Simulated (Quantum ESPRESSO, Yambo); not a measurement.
# A GW chain in Yambo: TlCl (Pm-3m), part 3 of 3

Aim: the G0W0 gap of TlCl (Pm-3m) on PBE, step by step.

Quantum ESPRESSO 7.5 and Yambo 5.3.0; PBE and many-body steps on it, plane waves. Known limits of the many-body steps: not at the basis limit; no spin-orbit coupling; coarse k mesh.

So far. Step 3 (Bands along the symmetry lines): The gap is 2.084 eV, as in the run before at this level. Step 4 (Empty states on the mesh, 4×4×4 mesh, 141 bands): On this mesh the gap is 2.084 eV.

The database entry behind the starting cell differs from later determinations by our own check (0.1 to 0.3 % short, probably kX units), so it need not match the best structure at ambient conditions.

**6. Screening and self-energy, 4×4×4 mesh, 141 bands, screening to 197.3 eV**

G0W0 replaces the xc potential by the self-energy, built once from these orbitals. Only a window of levels is corrected, while the sums run over the empty bands that the input names.

This step: G0W0 on PBE, plane waves, norm-conserving pseudopotentials.

gw1.in

```
HF_and_locXC
gw0
dyson
ppa
em1d
rim_cut
RandQpts= 1000000
RandGvec= 1 RL
EXXRLvcs= 76 Ry
VXCRLvcs= 304 Ry
Chimod= "HARTREE"
% BndsRnXp
 1 | 141 |
%
NGsBlkXp= 14.5 Ry
% LongDrXp
 1 | 1 | 1 |
%
% GbndRnge
 1 | 141 |
%
DysSolver= "n"
ExtendOut
PPAPntXp= 27.21138 eV
% QPkrange
 1 | 10 | 11 | 20 |
%
```

Run with:

```console
$ OMP_NUM_THREADS=1 mpirun -n 4 yambo -F gw1.in -J gw1 -C gw1 > gw1.log
```

Log:

```text
 Yambo, version 5.3.0

 [02] CORE Variables Setup
 =========================

  [... cell, symmetries and grids as in the set-up ...]

  [02.05] Energies & Occupations
  ==============================

  [X] === General ===
  [X] Electronic Temperature                        :  0.000000  0.000000 [eV K]
  [X] Bosonic    Temperature                        :  0.000000  0.000000 [eV K]
  [X] Finite Temperature mode                       : no
  [X] El. density                                   :  0.49682E+24 [cm-3]
  [X] Fermi Level                                   :  6.632925 [eV]

  [X] === Gaps and Widths ===
  [X] Conduction Band Min                           :  2.083927 [eV]
  [X] Valence Band Max                              :  0.000000 [eV]
  [X] Filled Bands                                  :  14
  [X] Empty Bands                                   :   15  141
  [X] Direct Gap                                    :  2.083927 [eV]
  [X] Direct Gap localized at k                     :  3
  [X] Indirect Gap                                  :  2.083927 [eV]
  [X] Indirect Gap between kpts                     :  3  3
  [X] Last valence band width                       :  2.015372 [eV]
  [X] 1st conduction band width                     :  5.716830 [eV]

 [03] Transferred momenta grid and indexing
 ==========================================

 IBZ Q-points                                      :  10
 BZ  Q-points                                      :   64

 K/Q-points units:
 rlu = crystal or reduced units; cc = cartesian coordinates; iku = interal k-units

 Q [ 1]         [rlu]:  0.000000  0.000000  0.000000
 Q [ 2]         [rlu]:  0.000000  0.000000  0.250000
 Q [ 3]         [rlu]:  0.000000  0.000000 -0.500000
 Q [ 4]         [rlu]:  0.000000  0.250000  0.250000
 Q [ 5]         [rlu]:  0.000000  0.250000 -0.500000
 Q [ 6]         [rlu]:  0.000000 -0.500000 -0.500000
 Q [ 7]         [rlu]:  0.250000  0.250000  0.250000
 Q [ 8]         [rlu]:  0.250000  0.250000 -0.500000
 Q [ 9]         [rlu]:  0.250000 -0.500000 -0.500000
 Q [10]         [rlu]: -0.500000 -0.500000 -0.500000

 [04] Coloumb potential Random Integration (RIM)
 ===============================================

  [04.01] RIM initialization
  ==========================

  * Diagonal components only detected *

  8 x (sBL volume)        :  0.081526 [a.u.]
  sBZ random points       :  1000000
  Points outside the sBZ  :   7992674
  RL volume               :  0.652209 [a.u.]
  Integrated volume       :  0.652807 [a.u.]

  [04.02] RIM integrals
  =====================

  Gamma point sphere radius             :  0.078653 [a.u.]
  Points outside the sphere             :   799758
  [Int_sBZ(q=0) 1/q^2]*(Vol_sBZ)^(-1/3) =:  7.677921
                                 should be <:  7.795600

  Summary of Coulomb integrals for non-metallic bands |Q|[au] RIM/Bare

  Q [1] 0.100000E-4 0.984904 * Q [2] 0.216805 1.050352
  Q [4] 0.306608 1.048056 * Q [7] 0.375517 1.034451
  Q [3] 0.433610 1.019613 * Q [5] 0.484790 1.017752
  Q [8] 0.531061 1.015471 * Q [6] 0.613217 1.012155
  Q [9] 0.650414 1.010963 * Q [10] 0.751034 1.008585

 [05] Dipoles
 ============

  [05.01] Setup: observables and procedures
  =========================================

 [06] Dynamic Dielectric Matrix (PPA)
 ====================================

 [WR./gw1//ndb.pp]---------------------------------------------------------------
  Brillouin Zone Q/K grids (IBZ/BZ)                :   10   64   10   64
  RL vectors                                       :   5377 [WF]
  Coulomb cutoff potential                         : none
  Electronic Temperature                           :  0.000000 [K]
  Bosonic    Temperature                           :  0.000000 [K]
  PPA    diel. fun.  energies                      : Perdew, Burke & Ernzerhof(X)+Perdew, Burke & Ernzerhof(C)
  wavefunctions                                    : Perdew, Burke & Ernzerhof(X)+Perdew, Burke & Ernzerhof(C)
  Global Gauge                                     : length
  X matrix size                                    :   365
  X band range                                     :    1  141
  X e/h energy range                               : -1.000000 -1.000000 [eV]
  X Time ordering                                  : R
  X Hxc Kernel                                     : HARTREE
  X Drude frequency                                :  0.000000  0.000000
  X poles                                          :  100.0000 [o/o]
  RL vectors in the sum                            :   5377
  [r,Vnl] included                                 : yes
  Field direction                                  :  0.577350E-5  0.577350E-5  0.577350E-5
  BZ energy Double Grid                            : no
  BZ energy DbGd points                            : 0
  BZ Q point size factor                           : -1.000000
  X Optical Averaged directions                    : none

 [07] Local Exchange-Correlation + Non-Local Fock
 ================================================

 [VXC] Plane waves :   34049
 [EXS] Plane waves :   4385

 QP @ state[ 1 ] K range:   1  10
 QP @ state[ 1 ] b range:  11  20

 [xc] Functional : Perdew, Burke & Ernzerhof(X)+Perdew, Burke & Ernzerhof(C)
 [xc] LIBXC used to calculate xc functional
  PP Number of Atomic Species                      :  2
  NLCC RL compoments                               :   34049
  PP Number of Atomic Species                      :  2
  NLCC RL compoments                               :   34049

 [xc] E_xc :  -17.75512 [Ha]
      E_xc :  -35.51024 [Ry]

  Local XC kind (lXC) : Perdew, Burke & Ernzerhof(X)+Perdew, Burke & Ernzerhof(C)
  Non-Local XC kind (nlXC) : Hartree-Fock

  Corrections @ K [1] :  [eV]
 <11|nlXC|11> = -15.34795 -0.87873E-17 <11|lXC|11> = -12.14989 -0.47204E-16
 <12|nlXC|12> = -18.04027  0.50675E-17 <12|lXC|12> = -13.75764  0.000000
 <13|nlXC|13> = -18.04028  0.16305E-16 <13|lXC|13> = -13.75764 -0.18882E-15
 <14|nlXC|14> = -18.04041  0.92048E-17 <14|lXC|14> = -13.75764 -0.94408E-16
 <15|nlXC|15> = -4.502127  0.37081E-18 <15|lXC|15> = -8.939870 -0.23602E-16
 <16|nlXC|16> = -4.502128 -0.27932E-18 <16|lXC|16> = -8.939871  0.47204E-16
 <17|nlXC|17> = -6.333110 -0.72782E-18 <17|lXC|17> = -11.46738  0.18882E-15
 <18|nlXC|18> = -6.332961  0.41338E-17 <18|lXC|18> = -11.46738  0.18882E-15
 <19|nlXC|19> = -6.333027 -0.10613E-17 <19|lXC|19> = -11.46738 -0.28323E-15
 <20|nlXC|20> = -5.385241  0.77333E-18 <20|lXC|20> = -11.09007  0.000000

  Corrections @ K [2] :  [eV]
[...]
Corrections @ K [3] :  [eV]
[...]
Corrections @ K [4] :  [eV]
[...]
Corrections @ K [5] :  [eV]
[...]
[... 4 further k-points ...]
  Corrections @ K [10] :  [eV]
[...]
<16|nlXC|16> = -5.510008 -0.90578E-18 <16|lXC|16> = -9.053062  0.59005E-16
 <17|nlXC|17> = -5.509875  0.14196E-17 <17|lXC|17> = -9.053062  0.11801E-16
 <18|nlXC|18> = -4.871222  0.72293E-18 <18|lXC|18> = -10.44566  0.000000
 <19|nlXC|19> = -4.871146 -0.23783E-19 <19|lXC|19> = -10.44566 -0.32453E-16
 <20|nlXC|20> = -4.871333 -0.98843E-19 <20|lXC|20> = -10.44567  0.70806E-16

  [07.01] Hartree-Fock occupations report
  =======================================

  [Hartree-Fock] === General ===
  [Hartree-Fock] Electronic Temperature             :  0.000000  0.000000 [eV K]
  [Hartree-Fock] Bosonic    Temperature             :  0.000000  0.000000 [eV K]
  [Hartree-Fock] Finite Temperature mode            : no
  [Hartree-Fock] El. density                        :  0.49682E+24 [cm-3]
  [Hartree-Fock] Fermi Level                        :  6.632925 [eV]

  [Hartree-Fock] === Gaps and Widths ===
  [Hartree-Fock] Conduction Band Min                :  5.516725 [eV]
  [Hartree-Fock] Valence Band Max                   : -2.651777 [eV]
  [Hartree-Fock] Filled Bands                       :  14
  [Hartree-Fock] Empty Bands                        :   15  141
  [Hartree-Fock] Direct Gap                         :  8.168502 [eV]
  [Hartree-Fock] Direct Gap localized at k          :  3
  [Hartree-Fock] Indirect Gap                       :  8.168502 [eV]
  [Hartree-Fock] Indirect Gap between kpts          :  3  3
  [Hartree-Fock] Last valence band width            :  3.820095 [eV]
  [Hartree-Fock] 1st conduction band width          :  6.721775 [eV]

 [08] Dyson equation: Newton solver
 ==================================

  [08.01] G0W0 (W PPA)
  ====================

  [  GW  ] Bands range     :    1  141
  [GW/PPA] G damping       :  0.100000 [eV]

  QP @ state[ 1 ] K range:   1  10
  QP @ state[ 1 ] b range:  11  20

   Sc/G bands                                       :    1  141
   Sc/G damping                                     :  0.100000 ev
   Sc bands terminator                              : no
   Sx RL components                                 :   4385

   QP @ state[ 1 ] K range                          :   1  10
   QP @ state[ 1 ] b range                          :  11  20
   GF energies kind                                 : Perdew, Burke & Ernzerhof(X)+Perdew, Burke & Ernzerhof(C)
   GF WF`s kind                                     : Perdew, Burke & Ernzerhof(X)+Perdew, Burke & Ernzerhof(C)
   Xs energies kind                                 : Perdew, Burke & Ernzerhof(X)+Perdew, Burke & Ernzerhof(C)
   Xs WF`s kind                                     : Perdew, Burke & Ernzerhof(X)+Perdew, Burke & Ernzerhof(C)

 [11] Game Over & Game summary
```

Numbers from this step:

| Property | Result |
| --- | --- |
| G0W0 gap on the mesh | 3.332 eV |
| starting gap on the mesh | 2.084 eV |
| k of the valence top | 0, 0, -0.5 |
| k of the conduction bottom | 0, 0, -0.5 |
| least direct G0W0 gap on the computed points | 3.332 eV |
| Z at the valence top | 0.8011 |
| Z at the conduction bottom | 0.8360 |

The gap on the mesh goes from 2.08 eV to 3.33 eV, a correction of +1.25 eV.

Limits: finite bands, cutoff and mesh; no spin-orbit coupling; coarse k mesh. v1 is the top filled band, c1 the lowest empty one. The levels before and after the correction (eV, zero at the valence-band top of each column):

```csv
,conduction bottom,valence top
Kohn-Sham,2.08,0.00
G0W0,3.33,0.00
```

```csv
,level,energy (eV)
Kohn-Sham,(0 0 -0.5) v4,-5.444
Kohn-Sham,(0 0 -0.5) v3-v2,-1.094
Kohn-Sham,(0 0 -0.5) v1,0.000
Kohn-Sham,(0 0 -0.5) c1,2.084
Kohn-Sham,(0 0 -0.5) c2-c3,6.559
Kohn-Sham,(0 0 -0.5) c4,8.733
G0W0,(0 0 -0.5) v4,-5.926
G0W0,(0 0 -0.5) v3-v2,-1.280
G0W0,(0 0 -0.5) v1,0.000
G0W0,(0 0 -0.5) c1,3.332
G0W0,(0 0 -0.5) c2-c3,8.215
G0W0,(0 0 -0.5) c4,10.108
```

**7. Where the time went**

Times are wall times on the hardware named with each run, good to a factor of about two.

```csv
step,time,memory (GiB)
ground state,6.8 s,0.28
bands along the symmetry lines,4.4 s,0.24
empty states on the mesh,14 s,0.39
```

**8. What came out**

```
PBE gap              : 2.08 eV, direct
G0W0 gap on the mesh : 3.33 eV
GW settings          : 4×4×4 mesh, 141 bands, screening to 197.3 eV, Godby-Needs plasmon pole
known limits         : not at the basis limit; no spin-orbit coupling; coarse k mesh
```

In words: G0W0 moves the gap on the mesh from 2.08 eV to 3.33 eV (+1.25 eV), with Z of 0.80 and 0.84 at the edges. The dearest step here is «screening and self-energy». Bands and cutoff are finite, so the gap is not at the basis limit. The miss can reach some tenths of an eV and take either sign; the mesh is an error of its own. The 4×4×4 mesh is coarse for this cell, which bears on the long-range parts of exchange and screening. Where an edge is built on 6p states of lead, bismuth or thallium, scalar-relativistic gaps usually stand too wide, by a few tenths to over one eV. The many-body steps are scalar-relativistic: spin-orbit coupling is not in them.

[Paths, hosts, dates, memory and timing lines, banners, echoed tables and standing remarks are left out of the program output.]

[Logs are printed without paths, hosts, clocks, repeated set-up lines and the standing remarks that a program may print on its own settings, such as how far it seeks lower states.]

[Runs of the session that timed out or met a known fault of the program may be left out.]

[Hosts, paths, dates, database ids (printed as entryN), source tags and the programs' standing remarks are cut or masked in the printed files.]
